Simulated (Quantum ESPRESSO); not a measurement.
# Moments of EuTaNO2 from a parallel start, part 2 of 2

Does EuTaNO2 keep a moment from a parallel start?

Quantum ESPRESSO 7.5; PBE; plane waves with SSSP 1.3 efficiency PBE potentials, no spin-orbit coupling.

So far, absolute magnetization (μB): step 2 (start 1: ferro +) 6.89.

### 3. Run 2 (no spin polarisation)

pw.in reads:

```
&CONTROL
  calculation = 'scf'
  prefix = 'pwscf'
  outdir = './tmp'
  pseudo_dir = './pseudo'
  disk_io = 'nowf'
/
&SYSTEM
  ibrav = 0
  celldm(1) = 8
  nat = 5
  ntyp = 4
  ecutwfc = 60
  ecutrho = 480
  nbnd = 33
  occupations = 'smearing'
  smearing = 'fd'
  degauss = 0.00734986
/
&ELECTRONS
  conv_thr = 1d-08
  electron_maxstep = 150
  mixing_beta = 0.3
/
ATOMIC_SPECIES
Eu    151.9640 Eu.paw.z_17.atompaw.wentzcovitch.v1.2.upf
Ta    180.9479 Ta_pbe_v1.uspp.F.UPF
N      14.0070 N.pbe-n-radius_5.UPF
O      15.9990 O.pbe-n-kjpaw_psl.0.1.UPF
CELL_PARAMETERS alat
   0.9530455764325    0.0000000000000    0.0000000000000
   0.0000000000000    0.9530455764325    0.0000000000000
   0.0000000000000    0.0000000000000    0.9707043584198
ATOMIC_POSITIONS crystal
Eu      0.0000000000    0.0000000000    0.0000000000
Ta      0.5000000000    0.5000000000    0.5000000000
N       0.5000000000    0.5000000000    0.0000000000
O       0.5000000000    0.0000000000    0.5000000000
O       0.0000000000    0.5000000000    0.5000000000
K_POINTS automatic
6 6 6 0 0 0
```

Command:

```sh
OMP_NUM_THREADS=1 mpirun -n 2 pw.x -nk 2 -in pw.in > pw.out
```

What it wrote:

```text
[banner, memory and clock lines left out]
Program PWSCF v.7.5 starts

     file Eu.paw.z_17.atompaw.wentzcovitch.v1.2.upf: wavefunction(s)  6S 0P 5D 0D 4F 0F renormalized
     file O.pbe-n-kjpaw_psl.0.1.UPF: wavefunction(s)  2P renormalized
     Message from routine setup:
     using ibrav=0 with symmetry is DISCOURAGED, use correct ibrav instead

     bravais-lattice index     =            0
     lattice parameter (alat)  =       8.0000  a.u.
     unit-cell volume          =     451.4236 (a.u.)^3
     number of atoms/cell      =            5
     number of atomic types    =            4
     number of electrons       =        47.00
     number of Kohn-Sham states=           33
     kinetic-energy cutoff     =      60.0000  Ry
     charge density cutoff     =     480.0000  Ry
     scf convergence threshold =      1.0E-08
     mixing beta               =       0.3000
     number of iterations used =            8  plain     mixing
     Exchange-correlation= SLA  PW   PBX  PBC
                           (   1   4   3   4   0   0   0)

     celldm(1)=   8.000000  celldm(2)=   0.000000  celldm(3)=   0.000000
     celldm(4)=   0.000000  celldm(5)=   0.000000  celldm(6)=   0.000000

     crystal axes: (cart. coord. in units of alat)
               a(1) = (   0.953046   0.000000   0.000000 )
               a(2) = (   0.000000   0.953046   0.000000 )
               a(3) = (   0.000000   0.000000   0.970704 )

     reciprocal axes: (cart. coord. in units 2 pi/alat)
               b(1) = (  1.049268  0.000000  0.000000 )
               b(2) = (  0.000000  1.049268  0.000000 )
               b(3) = (  0.000000  0.000000  1.030180 )

     PseudoPot. # 1 for Eu read from file:
     Eu.paw.z_17.atompaw.wentzcovitch.v1.2.upf
     Pseudo is Projector augmented-wave + core cor, Zval = 17.0

     PseudoPot. # 2 for Ta read from file:
     Ta_pbe_v1.uspp.F.UPF
     Pseudo is Ultrasoft + core correction, Zval = 13.0

     PseudoPot. # 3 for N  read from file:
     N.pbe-n-radius_5.UPF
     Pseudo is Ultrasoft + core correction, Zval =  5.0

     PseudoPot. # 4 for O  read from file:
     O.pbe-n-kjpaw_psl.0.1.UPF
     Pseudo is Projector augmented-wave + core cor, Zval =  6.0

     atomic species   valence    mass     pseudopotential
     Eu               17.00   151.96400     Eu( 1.00)
     Ta               13.00   180.94790     Ta( 1.00)
     N                 5.00    14.00700     N ( 1.00)
     O                 6.00    15.99900     O ( 1.00)

     16 Sym. Ops., with inversion, found

   Cartesian axes

     site n.     atom                  positions (alat units)
         1        Eu     tau(   1) = (   0.0000000   0.0000000   0.0000000  )
         2        Ta     tau(   2) = (   0.4765228   0.4765228   0.4853522  )
         3        N      tau(   3) = (   0.4765228   0.4765228   0.0000000  )
         4        O      tau(   4) = (   0.4765228   0.0000000   0.4853522  )
         5        O      tau(   5) = (   0.0000000   0.4765228   0.4853522  )

     number of k points=    40  Fermi-Dirac smearing, width (Ry)=  0.0073
                       cart. coord. in units 2pi/alat
        k(    1) = (   0.0000000   0.0000000   0.0000000), wk =   0.0092593
        k(    2) = (   0.0000000   0.0000000   0.1716966), wk =   0.0185185
        k(    3) = (   0.0000000   0.0000000   0.3433933), wk =   0.0185185
        k(    4) = (   0.0000000   0.0000000  -0.5150899), wk =   0.0092593
        k(    5) = (   0.0000000   0.1748780   0.0000000), wk =   0.0370370
        [... 35 further k-points ...]

     Dense  grid:    80159 G-vectors     FFT dimensions: (  54,  54,  60)

     Smooth grid:    28387 G-vectors     FFT dimensions: (  40,  40,  40)

     Initial potential from superposition of free atoms

     starting charge      46.9942, renormalised to      47.0000

     negative rho (up, down):  9.323E-02 0.000E+00
     Starting wfcs are   57 randomized atomic wfcs
     Checking if some PAW data can be deallocated...

     Self-consistent Calculation

     iteration #  1     ecut=    60.00 Ry     beta= 0.30
     Davidson diagonalization with overlap
     ethr =  1.00E-02,  avg # of iterations =  2.0

     negative rho (up, down):  9.484E-02 0.000E+00

     total energy              =    -887.61197508 Ry
     estimated scf accuracy    <       1.81610595 Ry

     iteration #  2     ecut=    60.00 Ry     beta= 0.30
     Davidson diagonalization with overlap
     ethr =  3.86E-03,  avg # of iterations =  2.5

     negative rho (up, down):  9.525E-02 0.000E+00

     total energy              =    -887.06393489 Ry
     estimated scf accuracy    <       5.34876941 Ry

     [... further iterations left out ...]

     iteration # 18     ecut=    60.00 Ry     beta= 0.30
     Davidson diagonalization with overlap
     ethr =  5.48E-11,  avg # of iterations =  5.8

     negative rho (up, down):  9.937E-02 0.000E+00

     total energy              =    -888.02493220 Ry
     estimated scf accuracy    <       0.00000002 Ry

     iteration # 19     ecut=    60.00 Ry     beta= 0.30
     Davidson diagonalization with overlap
     ethr =  3.39E-11,  avg # of iterations =  1.4

     negative rho (up, down):  9.937E-02 0.000E+00

     End of self-consistent calculation

     [... lines left out ...]
     the Fermi energy is    14.7991 ev

!    total energy              =    -888.02493221 Ry
     estimated scf accuracy    <          5.2E-09 Ry
     smearing contrib. (-TS)   =      -0.05617362 Ry
     internal energy E=F+TS    =    -887.96875859 Ry

     The total energy is F=E-TS. E is the sum of the following terms:
     one-electron contribution =     -92.98240009 Ry
     hartree contribution      =      79.90017405 Ry
     xc contribution           =     -82.91697559 Ry
     ewald contribution        =    -315.38959073 Ry
     one-center paw contrib.   =    -476.57996622 Ry

     convergence has been achieved in  19 iterations
```

The job ended after 2.2 min (2 MPI ranks of AMD EPYC 7R43, shared host; peak memory 1 GiB).

This step gave:

- smearing term TS: 0.7643 eV
- final state: non-magnetic (no spin polarisation)

### 4. Ranking

An order is kept where moments of 0.15 μB or more survive with the typed signs; meshes match where a doubled cell samples the same k points as the first cell.

Orders:

| start | final state | typed order kept | energy over the lowest (meV a seeded atom) | largest site moment (μB) | net moment (μB a cell of the first run) | mesh matched | CPU time (s) |
| --- | --- | --- | --- | --- | --- | --- | --- |
| ferro + | ferromagnetic | yes | 0 | 6.63 | 6.796 | yes | 562.7 |
| no spin polarisation | non-magnetic | - | 6708 | 0 | 0 | yes | 269 |

### 5. Results

```json
{"state found": "ferromagnetic (from ferro +)", "largest site moment": "6.63 μB", "state without moments": "6708 meV a seeded atom higher"}
```

No opposed start was run, so this says nothing of the order that the crystal takes. The 4f shell is half filled, so the spin-only picture is fair. Without a U the 4f states are treated as itinerant, which they seldom are. Energies are free energies at an electronic temperature of 1160 K, which lowers moments and differences where the moments are itinerant.

[Logs and program files are shortened in this print: banners, set-up blocks, solver, clock and traceback lines can be left out without a mark of their own.]

[Logs are printed without paths, hosts, clocks, repeated set-up lines and the standing remarks that a program may print on its own settings, such as how far it seeks lower states.]

[Hosts, paths, dates, database ids (printed as entryN), source tags and the programs' standing remarks are cut or masked in the printed files.]

[Where a cell is said to come from a database of computed structures, the database is the Materials Project.]
